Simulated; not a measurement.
# The substitutional impurity Ca_Zn in ZnS (F-43m) at charge 0

One charge state (0) of a substitutional impurity in ZnS (F-43m), run in a cell of 54 host atoms with 1 Zn taken out and 1 Ca put in.

Main program and level: unnamed code; plane-wave PAW DFT, r2SCAN; relaxation and single points of a defect supercell.

## 1. The starting structure

The cell holds 54 atoms: 26 Zn, 27 S and 1 Ca. Its edges and angles: a = 11.435 Å, b = 11.435 Å, c = 11.435 Å, α = 60.0°, β = 60.0°, γ = 60.0°. It derives from ZnS (space group F-43m). Nearest the centre at fractional (0.667, 0.333, 0.667): Ca47 at 0.00 Å, S22 at 2.33 Å, S40 at 2.33 Å, S24 at 2.33 Å, S28 at 2.33 Å, Zn43 at 3.81 Å, Zn35 at 3.81 Å, Zn11 at 3.81 Å.

Known beforehand: the electronic dielectric constant, 6.09, and the static one, 9.21, computed on the host (DFPT, PBEsol, on the r2SCAN cell), and a cell off the functional's own equilibrium shifts the ionic part.

The cell's shortest repeat is 11.4 Å.

## 2. Relaxation, r2SCAN

Each atom starts 0.05 Å or so off its site in a random direction: a symmetric start keeps its symmetry, and would miss off-centre moves and Jahn–Teller distortions. Forces are taken at one point at (¼, ¼, ¼).

Contents of q0.relax/input.yaml:

```yaml
crystal:
  lattice:
    - [0.0, 8.08548368, 8.08548368]
    - [8.08548368, 0.0, 8.08548368]
    - [8.08548368, 8.08548368, 0.0]
  atoms:
    - { symbol: Zn, position: [0.0, 0.0, 0.0] }
    - { symbol: S, position: [0.25, 0.25, 0.25] }
    - { symbol: Zn, position: [0.0, 0.0, 0.33333333] }
    - { symbol: S, position: [0.25, 0.25, 0.58333333] }
    - { symbol: Zn, position: [0.0, 0.0, 0.66666667] }
    - { symbol: S, position: [0.25, 0.25, 0.91666667] }
    - { symbol: Zn, position: [0.0, 0.33333333, 0.0] }
    - { symbol: S, position: [0.25, 0.58333333, 0.25] }
    - { symbol: Zn, position: [0.0, 0.33333333, 0.33333333] }
    - { symbol: S, position: [0.25, 0.58333333, 0.58333333] }
    - { symbol: Zn, position: [0.0, 0.33333333, 0.66666667] }
    - { symbol: S, position: [0.25, 0.58333333, 0.91666667] }
    - { symbol: Zn, position: [0.0, 0.66666667, 0.0] }
    - { symbol: S, position: [0.25, 0.91666667, 0.25] }
    - { symbol: Zn, position: [0.0, 0.66666667, 0.33333333] }
    - { symbol: S, position: [0.25, 0.91666667, 0.58333333] }
    - { symbol: Zn, position: [0.0, 0.66666667, 0.66666667] }
    - { symbol: S, position: [0.25, 0.91666667, 0.91666667] }
    - { symbol: Zn, position: [0.33333333, 0.0, 0.0] }
    - { symbol: S, position: [0.58333333, 0.25, 0.25] }
    - { symbol: Zn, position: [0.33333333, 0.0, 0.33333333] }
    - { symbol: S, position: [0.58333333, 0.25, 0.58333333] }
    - { symbol: Zn, position: [0.33333333, 0.0, 0.66666667] }
    - { symbol: S, position: [0.58333333, 0.25, 0.91666667] }
    - { symbol: Zn, position: [0.33333333, 0.33333333, 0.0] }
    - { symbol: S, position: [0.58333333, 0.58333333, 0.25] }
    - { symbol: Zn, position: [0.33333333, 0.33333333, 0.33333333] }
    - { symbol: S, position: [0.58333333, 0.58333333, 0.58333333] }
    - { symbol: Zn, position: [0.33333333, 0.33333333, 0.66666667] }
    - { symbol: S, position: [0.58333333, 0.58333333, 0.91666667] }
    - { symbol: Zn, position: [0.33333333, 0.66666667, 0.0] }
    - { symbol: S, position: [0.58333333, 0.91666667, 0.25] }
    - { symbol: Zn, position: [0.33333333, 0.66666667, 0.33333333] }
    - { symbol: S, position: [0.58333333, 0.91666667, 0.58333333] }
    - { symbol: Zn, position: [0.33333333, 0.66666667, 0.66666667] }
    - { symbol: S, position: [0.58333333, 0.91666667, 0.91666667] }
    - { symbol: Zn, position: [0.66666667, 0.0, 0.0] }
    - { symbol: S, position: [0.91666667, 0.25, 0.25] }
    - { symbol: Zn, position: [0.66666667, 0.0, 0.33333333] }
    - { symbol: S, position: [0.91666667, 0.25, 0.58333333] }
    - { symbol: Zn, position: [0.66666667, 0.0, 0.66666667] }
    - { symbol: S, position: [0.91666667, 0.25, 0.91666667] }
    - { symbol: Zn, position: [0.66666667, 0.33333333, 0.0] }
    - { symbol: S, position: [0.91666667, 0.58333333, 0.25] }
    - { symbol: Zn, position: [0.66666667, 0.33333333, 0.33333333] }
    - { symbol: S, position: [0.91666667, 0.58333333, 0.58333333] }
    - { symbol: Ca, position: [0.66666667, 0.33333333, 0.66666667] }
    - { symbol: S, position: [0.91666667, 0.58333333, 0.91666667] }
    - { symbol: Zn, position: [0.66666667, 0.66666667, 0.0] }
    - { symbol: S, position: [0.91666667, 0.91666667, 0.25] }
    - { symbol: Zn, position: [0.66666667, 0.66666667, 0.33333333] }
    - { symbol: S, position: [0.91666667, 0.91666667, 0.58333333] }
    - { symbol: Zn, position: [0.66666667, 0.66666667, 0.66666667] }
    - { symbol: S, position: [0.91666667, 0.91666667, 0.91666667] }
  host:
    repeats: [3, 3, 3]
    atoms:
      - { symbol: Zn, position: [0.0, 0.0, 0.0] }
      - { symbol: S, position: [0.75, 0.75, 0.75] }
basis:
  ecutwfc: 500
  xc_grid: 2
hamiltonian:
  xc: r2scan
  pseudopotentials: { kind: paw, paw: { folder: soft_1 } }
kpoints:
  mp_grid: { grid: [1, 1, 1], shift: [0.25, 0.25, 0.25] }
scf:
  occupations: { method: fixed }
  max_iter: 80
output:
  forces: true
  charged_corrections:
    epsilon: 6.09
    static_epsilon: 9.21
    defect_position: [0.666667, 0.333333, 0.666667]
relax:
  f_tol: 0.02
  max_steps: 80
  random_displacement: { amplitude: 0.05, seed: 2306 }
checkpoint:
  write: "../q0.relax.run"
  compress: false
  write_wavefunctions: true
  write_every: 100000
```

Launch:

```bash
> dft run input.yaml --threads 4 --pin off --max-ram 15073MiB --backend cpu --events-out ev --progress --plain --runs-dir out
```

Numbers of over 12 decimals in the logs are rounded to 6 here.

The log of the run:

```text
[... repeated set-up lines and file paths are left out, and long positions are rounded to six places ...]
Engine: dft, aarch64-unknown-linux-gnu
Pseudopotentials: kind: paw
Pseudopotential: Zn, paw, valence charge 12, recommended cutoff 500 eV (meta_gga), soft_1/Zn.paw
Pseudopotential: S, paw, valence charge 6, recommended cutoff 500 eV (meta_gga), soft_1/S.paw
Pseudopotential: Ca, paw, valence charge 10, recommended cutoff 500 eV (meta_gga), soft_1/Ca.paw
Functional definition: r2SCAN
  parameter k0 = 0.174
  parameter k1 = 0.065
  parameter a1 = 4.9479
  exchange = r2scan_x(k0 = k0, k1 = k1, a1 = a1)
  correlation = r2scan_c
Crystal: 54 atoms, lattice volume = 1057.178 Å³
Basis set: ecut = 500 eV, 26813 PW (Γ), exchange–correlation on 180×180×180 points (8 copies of the dense FFT grid, shifted against one another)
Bands: 296, of which v1, the nominal top of the filled ones, is band 242 counted from 1 (241 counted from 0)
Symmetry: 1 space group operations
k-points: 1
Non-local potential: Zn, projectors of the file, l = 0: 2, l = 1: 2, l = 2: 3, l = 3: 1
Non-local potential: S, projectors of the file, l = 0: 2, l = 1: 2, l = 2: 1
Non-local potential: Ca, projectors of the file, l = 0: 3, l = 1: 2, l = 2: 2
PAW form: soft (Blöchl's): semilocal exchange-correlation on the pseudo side does not see the compensation charge
PAW frozen core: Zn, regenerated for the run's functional (the file was generated under x = pbe(κ = 0.804, μ = 0.219515), c = pbe(β = 0.066725))
PAW frozen core: S, regenerated for the run's functional (the file was generated under x = pbe(κ = 0.804, μ = 0.219515), c = pbe(β = 0.066725))
PAW frozen core: Ca, regenerated for the run's functional (the file was generated under x = pbe(κ = 0.804, μ = 0.219515), c = pbe(β = 0.066725))
PAW one-centre angular grid: Zn, 590 points (default); XC on 160 Gauss nodes
PAW one-centre angular grid: S, 302 points (default); XC on 160 Gauss nodes
PAW one-centre angular grid: Ca, 302 points (default); XC on 160 Gauss nodes
Initial density: superposition of atomic densities (chi_scale 0.1, normalization cell, long waves kept (reshape's long-wave potential 0.12 eV rms))
Initial wavefunctions: pseudopotential atomic-orbital guess
Functional: x = r2scan, c = r2scan; τ floored in thin density (d = 2e-4 eV/Å³)
SCF iter   1: F=—  HF=-112801.982489 eV  |F-HF|=—  |Δ(HF+E_count)|=         —  Δρ=5.53e-2  dr2=3.42e1  dr2_τ=7.75e-1  ethr=3.10e-3  ⟨swp⟩=8.0  Hψ=1152  notcnv=0  defer=51
preconditioner: auto → Resta (q_TF=auto, 2.395 Å⁻¹)  ε∞=5.6  [insulator: Δε(μ)=1.992 eV  Ē_g=11.564 eV  n_scr=258 (ndim 8)  ℏωp=24.9 eV  f_vac=0.000  ε∞_Penn≈5.6]
SCF iter   2: F=—  HF=-112796.548474 eV  |F-HF|=—  |Δ(HF+E_count)|=    5.43e0  Δρ=2.01e-2  dr2=5.69e0  dr2_τ=1.51e-1  ethr=3.10e-3  ⟨swp⟩=6.0  Hψ=586  notcnv=0  defer=51
SCF iter   3: F=—  HF=-112796.330275 eV  |F-HF|=—  |Δ(HF+E_count)|=   2.18e-1  Δρ=1.34e-2  dr2=1.45e0  dr2_τ=1.95e-2  ethr=1.18e-3  ⟨swp⟩=6.0  Hψ=551  notcnv=0  defer=52
SCF iter   4: F=—  HF=-112796.103104 eV  |F-HF|=—  |Δ(HF+E_count)|=   2.27e-1  Δρ=4.28e-3  dr2=1.82e-1  dr2_τ=5.29e-3  ethr=3.00e-4  ⟨swp⟩=5.0  Hψ=474  notcnv=0  defer=52
SCF iter   5: F=—  HF=-112796.115127 eV  |F-HF|=—  |Δ(HF+E_count)|=   1.20e-2  Δρ=1.41e-3  dr2=2.19e-2  dr2_τ=1.34e-3  ethr=3.77e-5  ⟨swp⟩=4.0  Hψ=568  notcnv=0  defer=52
SCF iter   6: F=—  HF=-112796.118708 eV  |F-HF|=—  |Δ(HF+E_count)|=   3.58e-3  Δρ=3.04e-4  dr2=1.04e-3  dr2_τ=3.16e-5  ethr=4.53e-6  ⟨swp⟩=5.0  Hψ=494  notcnv=0  defer=52
SCF iter   7: F=—  HF=-112796.120033 eV  |F-HF|=—  |Δ(HF+E_count)|=   1.33e-3  Δρ=2.95e-4  dr2=5.81e-4  dr2_τ=5.82e-6  ethr=2.14e-7  ⟨swp⟩=2.0  Hψ=538  notcnv=0  defer=52
SCF iter   8: F=—  HF=-112796.119922 eV  |F-HF|=—  |Δ(HF+E_count)|=   1.12e-4  Δρ=1.71e-4  dr2=1.86e-4  dr2_τ=2.47e-6  ethr=1.20e-7  ⟨swp⟩=2.0  Hψ=458  notcnv=0  defer=52
SCF iter   9: F=—  HF=-112796.119852 eV  |F-HF|=—  |Δ(HF+E_count)|=   7.00e-5  Δρ=5.66e-5  dr2=2.16e-5  dr2_τ=1.51e-7  ethr=3.85e-8  ⟨swp⟩=2.0  Hψ=457  notcnv=0  defer=52
SCF iter  10: F=-112796.119847 eV  HF=-112796.119848 eV  |F-HF|=1.04e-6  |Δ(HF+E_count)|=   3.84e-6  Δρ=1.33e-5  dr2=1.47e-6  dr2_τ=6.26e-8  ethr=2.07e-9  ⟨swp⟩=5.0  Hψ=1225  notcnv=0
SCF 1 converged in 10 iterations: F = -112796.119847 eV  dr2 = 1.47e-6
  greatest PAW one-centre occupation: 0.995 electrons in one spin orbital (limit 2), on the Ca atom at site 46 (counted from 0), in its partial waves of l = 0
relax step   1: F+E_penalty+E_count = -112796.11984692 eV  Δ(F+E_penalty+E_count) = +0.000e0 eV  max|allowed force component| = 2.534e0 eV/Å  Δτ_max = 0.0000 Å  (10 SCF iters, dr2 threshold 1.00e-5 eV, accepted)
[... the SCF cycles and remarks between the steps are left out from here to the last step ...]
relax step   2: F+E_penalty+E_count = -112797.90522419 eV  Δ(F+E_penalty+E_count) = -1.785e0 eV  max|allowed force component| = 6.768e-1 eV/Å  Δτ_max = 0.1942 Å  (6 SCF iters, dr2 threshold 1.00e-4 eV, accepted)
relax step   3: F+E_penalty+E_count = -112798.20513040 eV  Δ(F+E_penalty+E_count) = -2.999e-1 eV  max|allowed force component| = 6.666e-2 eV/Å  Δτ_max = 0.0953 Å  (6 SCF iters, dr2 threshold 2.86e-5 eV, accepted)
SCF iter   1: F=—  HF=-112798.198339 eV  |F-HF|=—  |Δ(HF+E_count)|=         —  Δρ=5.72e-4  dr2=2.73e-3  dr2_τ=1.42e-2  ethr=6.23e-6  ⟨swp⟩=6.0  Hψ=738  notcnv=0  defer=52
SCF iter   2: F=—  HF=-112798.207934 eV  |F-HF|=—  |Δ(HF+E_count)|=   9.59e-3  Δρ=3.09e-4  dr2=6.01e-4  dr2_τ=2.54e-5  ethr=5.64e-7  ⟨swp⟩=2.0  Hψ=567  notcnv=0  defer=52
SCF iter   3: F=—  HF=-112798.207967 eV  |F-HF|=—  |Δ(HF+E_count)|=   3.39e-5  Δρ=9.04e-5  dr2=5.97e-5  dr2_τ=4.14e-6  ethr=1.24e-7  ⟨swp⟩=2.0  Hψ=489  notcnv=0  defer=50
SCF iter   4: F=—  HF=-112798.208644 eV  |F-HF|=—  |Δ(HF+E_count)|=   6.76e-4  Δρ=4.53e-5  dr2=1.43e-5  dr2_τ=2.98e-7  ethr=1.23e-8  ⟨swp⟩=2.0  Hψ=490  notcnv=0  defer=48
SCF iter   5: F=—  HF=-112798.208639 eV  |F-HF|=—  |Δ(HF+E_count)|=   4.20e-6  Δρ=1.40e-5  dr2=2.75e-6  dr2_τ=8.57e-8  ethr=2.95e-9  ⟨swp⟩=2.0  Hψ=489  notcnv=0  defer=48
SCF iter   6: F=—  HF=-112798.208639 eV  |F-HF|=—  |Δ(HF+E_count)|=   5.19e-8  Δρ=4.57e-6  dr2=3.45e-7  dr2_τ=6.77e-9  ethr=5.69e-10  ⟨swp⟩=2.0  Hψ=490  notcnv=0  defer=48
SCF iter   7: F=-112798.208639 eV  HF=-112798.208639 eV  |F-HF|=4.96e-9  |Δ(HF+E_count)|=   8.84e-8  Δρ=1.38e-6  dr2=2.12e-8  dr2_τ=5.85e-10  ethr=2.07e-11  ⟨swp⟩=5.0  Hψ=1056  notcnv=0
SCF 4 converged in 7 iterations: F = -112798.208639 eV  dr2 = 2.12e-8
relax step   4: F+E_penalty+E_count = -112798.20863938 eV  Δ(F+E_penalty+E_count) = -3.509e-3 eV  max|allowed force component| = 1.613e-2 eV/Å  Δτ_max = 0.0138 Å  (7 SCF iters, accepted)
NSCF: frozen V_eff on 1 k-points
the band table was solved once a step of the walk had ended and its energy, with any forces and stress, was formed, with the checks that follow a solve (1327 applications of the Hamiltonian). They found nothing against the state; [...]
iter 1 solved again at ethr=4.35e-12 eV; its pass at ethr=3.10e-3 eV (dr2=2.11e-8 eV) is discarded
SCF iter   1: F=—  HF=-112798.208639 eV  |F-HF|=—  |Δ(HF+E_count)|=         —  Δρ=1.38e-6  dr2=2.12e-8  dr2_τ=5.84e-10  ethr=4.35e-12  ⟨swp⟩=2.0  Hψ=1066  notcnv=0
SCF iter   2: F=-112798.208639 eV  HF=-112798.208639 eV  |F-HF|=3.20e-10  |Δ(HF+E_count)|=   1.19e-9  Δρ=7.04e-7  dr2=8.80e-9  dr2_τ=1.23e-10  ethr=4.35e-12  ⟨swp⟩=3.0  Hψ=753  notcnv=0
SCF 5 converged in 2 iterations: F = -112798.208639 eV  dr2 = 8.80e-9
NSCF: frozen V_eff on 1 k-points
the band table was solved once a step of the walk had ended and its energy, with any forces and stress, was formed, with the checks that follow a solve (909 applications of the Hamiltonian). They found nothing against the state; [...]
SCF converged after 2 iterations
Free energy (F): -112798.208639 eV
Harris-Foulkes:  -112798.208639 eV  (|F-HF|=3.20e-10)
Internal energy: -112798.208639 eV  (E = F + TS)
E sigma→0 (E₀):  -112798.208639 eV
Fermi energy:    5.638663 eV
--- Per-component energies (eV) ---
  E_band       = -144.369839
  E_kinetic    = 6932.878941
  E_local      = -60069.089989  (includes V_loc(G=0)·N_el)
  E_nonlocal   = 22505.176604
  E_hartree    = 22958.267115
  E_xc         = -4222.227179
  E_vxc        = -3932.778409  (∫ρ·V_xc dr)
  E_paw        = -67357.455176  (= ΣΔE_a)
  E_vpaw       = -11689.640871  (= ΣTr[D̂ρ^β])
  E_aug_tail   = 0.001798  (compensation charges beyond the density's cutoff)
  E_vtau       = 192.551059  (kinetic-family band-sum trace: ∫τ·v_τ [+ j·A + Jᵃ·Aᵃ] dr)
  E_ewald      = -33537.828347
  E_core_change = -7.932405  (= ΣΔE_core)
  E_smearing   = -0.000000  (= −TS)
  E_closure    = -0.000000  (closes the sum)
  Σ components = -112798.208639   (vs F -112798.208639, Δ=0.00e0)
--- Forces (eV/Å), atoms counted from 1 ---
  atom   1  Zn    -0.00417606     0.01296487     0.00647423
  atom   2  S      0.00403598     0.01074431     0.00033944
  [... 8 atoms left out ...]
  atom  11  Zn     0.00068128     0.00030951    -0.00281276
  [... 10 atoms left out ...]
  atom  22  S      0.00931106     0.01384373     0.01589682
  [... 1 atom left out ...]
  atom  24  S      0.00009126    -0.00687866    -0.00472326
  atom  25  Zn     0.00286474     0.00000880     0.01398437
  [... 2 atoms left out ...]
  atom  28  S      0.00589509    -0.00808491    -0.00519672
  [... 6 atoms left out ...]
  atom  35  Zn    -0.00425697     0.00828242     0.00729162
  [... 4 atoms left out ...]
  atom  40  S     -0.01052844     0.00098279     0.00132034
  [... 2 atoms left out ...]
  atom  43  Zn     0.00182087    -0.00312022     0.00056024
  [... 3 atoms left out ...]
  atom  47  Ca    -0.00355890    -0.00101480     0.00053008
  [... 5 atoms left out ...]
  atom  53  Zn     0.00567304     0.00713485    -0.00635958
  [... 1 atom left out ...]
  max |Σ_I F_I| component: 2.95e-3 eV/Å
--- Band table (eV) ---
  k-point 0: bands = ["-34.9534", "-15.2058", "-15.2002", "-15.1993", [... 288 left out ...] "12.8722", "12.8747", "12.9488", "12.9735"]
--- Relaxed structure (4 steps of the walk, 4 accepted, 0 SCFs on fresh bases) ---
  F+E_penalty+E_count = -112798.20863938 eV   max|allowed force component| = 1.613e-2 eV/Å
  atoms:
    - { symbol: Zn, position: [-0.001006, 0.000662, -0.000283] }
    - { symbol: S, position: [0.250238, 0.250573, 0.250754] }
    [... 8 atoms left out ...]
    - { symbol: Zn, position: [0.004438, 0.334053, 0.666256] }
    [... 10 atoms left out ...]
    - { symbol: S, position: [0.574805, 0.242680, 0.575102] }
    [... 1 atom left out ...]
    - { symbol: S, position: [0.573169, 0.240587, 0.946362] }
    - { symbol: Zn, position: [0.327958, 0.333487, 0.004383] }
    [... 2 atoms left out ...]
    - { symbol: S, position: [0.573033, 0.613042, 0.573437] }
    [... 6 atoms left out ...]
    - { symbol: Zn, position: [0.327644, 0.671449, 0.666549] }
    [... 4 atoms left out ...]
    - { symbol: S, position: [0.944866, 0.241098, 0.573752] }
    [... 2 atoms left out ...]
    - { symbol: Zn, position: [0.666450, 0.333925, 0.004657] }
    [... 3 atoms left out ...]
    - { symbol: Ca, position: [0.667434, 0.335690, 0.669024] }
    [... 5 atoms left out ...]
    - { symbol: Zn, position: [0.666196, 0.672233, 0.665998] }
    [... 1 atom left out ...]
```

Elapsed: 2.4 min, on 4 threads of Arm Neoverse V1, shared host; peak memory 2.9 GiB.

Step by step:

```
step  energy less that of the first step (eV)  largest force component (eV/Å)
   1                                   0.0000                          2.5339
   2                                  -1.7854                          0.6768
   3                                  -2.0853                          0.0667
   4                                  -2.0888                          0.0161
```

The atoms that moved most (Å, from the sites as typed, ahead of the random displacement, the mean shift of all atoms taken out):

```
atom      dx      dy      dz  length
 S24   0.158   0.160  -0.163   0.278
 S28   0.154  -0.161   0.152   0.270
 S40  -0.155   0.153   0.152   0.265
 S22  -0.132  -0.133  -0.133   0.230
Zn25   0.031  -0.006  -0.047   0.056
Zn35   0.032  -0.045  -0.012   0.056
Zn37  -0.009   0.033  -0.044   0.055
Zn51  -0.005  -0.041   0.035   0.054
```

The largest force component ends at 0.0161 eV/Å, within the tolerance of 0.02 eV/Å. The energy fell by 2.09 eV, counted from the randomly displaced start.

Neighbours of Ca47 at the end:

```
atom  distance (Å)
 S24         2.590
 S28         2.590
 S40         2.591
 S22         2.610
Zn43         3.822
Zn53         3.824
Zn11         3.828
Zn25         3.859
Zn37         3.861
Zn35         3.863
 Zn5         3.867
Zn51         3.870
 Zn9         3.870
Zn29         3.888
Zn41         3.891
Zn45         3.893
```

[end of part 1 of 2]

[Logs are printed without paths, hosts, clocks, repeated set-up lines and the standing remarks that a program may print on its own settings, such as how far it seeks lower states.]

[Hosts, paths, dates, database ids (printed as entryN), source tags and the programs' standing remarks are cut or masked in the printed files.]

[A defect's name tells the site on which it was built; relaxed atoms can leave that site.]

[For some hosts the program warned that the k-mesh of the response run may be too coarse for force constants and the static dielectric constant; such warnings are not shown here.]
